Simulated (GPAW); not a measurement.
# CdSe (Cadmoselite): convergence and level of theory in optics, part 2 of 2

Settings are changed, step by step, from a base run on CdSe (Cadmoselite). The cell comes from an older database entry, whose edges can differ from later determinations, mostly by under a per cent.

GPAW 26.7.0; DFT, LDA, plane-wave PAW (GPAW data sets), scalar-relativistic, RPA, optical limit.

So far, electronic dielectric constant ε∞, mean over x, y and z (by symmetry where fewer were run): step 4 (dielectric function, RPA) 10.6.

The database entry behind the starting cell differs from later determinations by our own check (inner coordinate of an old entry), so it need not match the best structure at ambient conditions.

### Step 8. Coarser mesh, 6×6×6

The spectrum is a sum over the zone, so the mesh is the first thing to converge.

This step: DFT, LDA, plane-wave PAW (GPAW data sets), scalar-relativistic, bands at fixed density (GPAW 26.7.0).

Contents of nscf.py:

```python
from ase.dft.bandgap import bandgap
from gpaw import GPAW, FermiDirac

calc = GPAW('gs.gpw').fixed_density(kpts={'size': (6, 6, 6), 'gamma': True}, nbands=77, convergence={'bands': 71},
                                    occupations=FermiDirac(0.001), txt='nscf.txt')
print('gap (eV)', bandgap(calc, output=None)[0])
print('direct gap (eV)', bandgap(calc, direct=True, output=None)[0])
print('top band over the Fermi level (eV)', min(calc.get_eigenvalues(kpt=k)[70] for k in range(len(calc.get_ibz_k_points()))) - calc.get_fermi_level())
calc.write('full.gpw', mode='all')
```

On the command line:

```console
$ OMP_NUM_THREADS=1 python nscf.py
```

Numbers of over 12 decimals in the logs are rounded to 6 here.

The program printed:

```text
Diagonalizing LCAO Hamiltonian
Converting LCAO to pw mode
convergence criteria:
- Maximum integral of absolute [eigenst]ate change: 4e-08 eV^2 / valence electron
maximum number of iterations: 150

SCF iterations
|iter     |      energy | eigst |  dens |
|iter:   1||             | +3.63 |       |
|iter:   2||             | +2.39 |       |
|iter:   3||             | +1.44 |       |
[...]
|iter:  20||             | -6.91 |       |
|iter:  21||             | -7.23 |       |
|iter:  22||             | -7.53c|       |
SCF steps: 22
  __  _  _
 | _ |_)|_||  |
 |__||  | ||/\| - 26.7.0

Versions:
  Python: 3.12.14
  ASE:    3.29.0
  Numpy:  2.5.5
  Scipy:  1.18.1
  Libxc:  7.0.0

Input parameters:
  mode=PW(ecut=500.0),
  convergence={'bands': 71},
  gpts=array([24, 24, 40]),
  kpts=MonkhorstPack(size=(6, 6, 6), gamma=True),
  maxiter=150,
  nbands=77,
  occupations=Occupations(name='fermi-dirac', width=0.001, fixmagmom=False),
  parallel={},
  xc=XC(name='LDA')

--- standard output ---
gap (eV) 0.422823
direct gap (eV) 0.422823
top band over the Fermi level (eV) 30.503114
```

Elapsed: 4 min, on 1 thread of Arm Neoverse V2, shared host; peak memory 0.32 GiB.

Against step 3 (now k-mesh 6×6×6), the gap on the k-mesh stays at 0.42 eV.

### Step 9. Dielectric function on the coarser mesh, 6×6×6

This step: DFT, LDA, plane-wave PAW (GPAW data sets), scalar-relativistic, RPA, optical limit (GPAW 26.7.0).

Contents of df.py:

```python
from gpaw.response.df import DielectricFunction

df = DielectricFunction('full.gpw', frequencies={'type': 'nonlinear', 'domega0': 0.03, 'omega2': 8},
                        ecut=80,
                        eta=0.1,
                        nbands=71,
                        txt='df.txt')
for direction in ['x']:
    df.get_dielectric_function(xc='RPA', direction=direction, filename=f'df_{direction}.csv')
```

On the command line:

```console
$ OMP_NUM_THREADS=1 python df.py
```

The program printed:

```text
Using integrator: PointIntegrator
NonLinearFrequencyDescriptor(from 0.000 to 45.857 eV, 454 points)
Nonperiodic BCs:  [False False False]
Using integrator: PointIntegrator
NonLinearFrequencyDescriptor(from 0.000 to 45.857 eV, 454 points)
Nonperiodic BCs:  [False False False]

Calculating chi0 body with:
    Ground state adapter containing:
    Number of spins: 1
    Number of kpoints: 216
    Number of irreducible kpoints: 34
    Number of completely occupied states: 18
    Number of partially occupied states: 18

    Linear response parametrization:
    q_c: [0.0, 0.0, 0.0]
[...]
Calculating chi0 optical extensions with:
    Ground state adapter containing:
    Number of spins: 1
    Number of kpoints: 216
    Number of irreducible kpoints: 34
    Number of completely occupied states: 18
    Number of partially occupied states: 18

    Linear response parametrization:
    Number of frequency points: 454
    Planewave cutoff: 80.0
    Number of bands: 71
    Number of planewaves: 185
    Broadening (eta): 0.1
Integrating chi0 head and wings.

Symmetries of q_c:
    Direct symmetries (Uq -> q): 6
    Indirect symmetries (TUq -> q): 6
In total 12 allowed symmetries.

34 groups of equivalent kpoints. 84.259259% reduction.

Integral kind: spectral function wings
```

Wall time 34 s (1 thread); peak memory 0.97 GiB.

Numbers from this step:

- electronic dielectric constant ε∞ along x: 20.99
- centre of weight of the strongest loss peak in the window: 15.01 eV

The sum runs over mesh points 0.28 Å⁻¹ apart with no interpolation, so peaks are partly noise of the mesh; over so small a direct gap single mesh points weigh heavily, so ε∞, n and their changes from run to run can be far off.

The Im ε has structure finer than the step of the table below, so its rows give means over 1 eV, whole bins alone (the curve runs from 0 to 25.0 eV). Peaks (eV: height): base run 0.4: 7.18, 1.1: 3.35, 1.6: 3.07, 3.1: 5.77, 4.2: 7.57, 4.7: 8.03, 6.1: 6.52; dielectric function on the coarser mesh, 6×6×6 0.4: 28.4, 1.2: 5.64, 2.6: 6.63, 4.0: 9.80, 4.9: 10.3, 6.1: 6.98.

The runs together. Im ε against photon energy; means over each step:

```tsv
photon energy (eV)	base run	dielectric function on the coarser mesh, 6×6×6
1	1.77	3.93
2	2.50	3.21
3	4.25	4.10
4	6.65	7.41
5	6.21	5.69
6	5.56	5.54
7	4.99	5.19
8	3.72	3.88
9	2.33	2.15
10	1.49	1.48
11	1.32	1.35
12	0.884	0.936
13	0.716	0.678
14	0.716	0.729
15	0.583	0.595
16	0.475	0.459
17	0.472	0.464
18	0.457	0.471
19	0.407	0.395
20	0.391	0.414
21	0.401	0.391
22	0.338	0.324
23	0.323	0.336
24	0.310	0.321
```

ε∞ along x goes from 10.6 to 21.0 and the centre of weight of the strongest loss peak goes from 15.2 to 15.0 eV, in 34 % of the base run's time with the bands' step included (this step alone took 34 s, against 85 s). The two runs hold different numbers of directions, so their times don't compare closely.

### Step 10. Runs side by side

Missteps, static runs and runs along another axis are left out of this table.

Times include the step that made the bands; memory is that of the last step alone.

Times are for 1 thread of Arm Neoverse V2, shared host. Results by setting:

```tsv
no.	run	electronic dielectric constant ε∞ along x	time	memory (GiB)
1	dielectric function, RPA	10.62	13 min	0.99
2	fewer bands	10.53	13 min	0.87
3	long-range kernel, α = 0.1 with scissors of 1 eV	7.297	13 min	0.99
4	dielectric function on the coarser mesh, 6×6×6	20.99	4.6 min	0.97
```

### Step 11. Outcome

```
electronic dielectric constant ε∞, mean over x, y and z (by symmetry where fewer were run) (RPA) : 10.6
centre of weight of the strongest loss peak in the window, first axis                            : 15.2 eV
```

In words: ε∞ moves most in “dielectric function on the coarser mesh, 6×6×6, E ∥ x” (+98 %), “long-range kernel, α = 0.1 with scissors of 1 eV, E ∥ x” (-31 %) and “local-field cutoff, 20 eV, E ∥ z” (+2 %). It changes by under 1 % in “fewer bands, E ∥ x”. On the mesh the gap is 0.42 eV and the least direct gap 0.42 eV. Across the runs of step 10 the electronic dielectric constant ε∞ along x runs from 7.30 (long-range kernel, α = 0.1 with scissors of 1 eV) to 21.0 (dielectric function on the coarser mesh, 6×6×6), while the wall time spans a factor of 2.9. In the base spectrum excitons and phonon-assisted transitions are missing; LDA gaps are as a rule too small, which pulls the onset down and ε∞ up. Long-range and bootstrap kernels model the attraction of electron and hole only roughly. In this version of GPAW the matrix elements of the optical limit are incomplete, which can lower ε − 1 by up to a tenth where first-row anions or d states rule, and shift it by more in d metals. In the base run the sum runs over mesh points 0.15 Å⁻¹ apart with no interpolation, so peaks are partly noise of the mesh; over so small a direct gap single mesh points weigh heavily, so ε∞, n and their changes from run to run can be far off.

[Machine, clock and banner lines and Python warnings are left out of the logs.]

[Logs are printed without paths, hosts, clocks, repeated set-up lines and the standing remarks that a program may print on its own settings, such as how far it seeks lower states.]

[Hosts, paths, dates, database ids (printed as entryN), source tags and the programs' standing remarks are cut or masked in the printed files.]
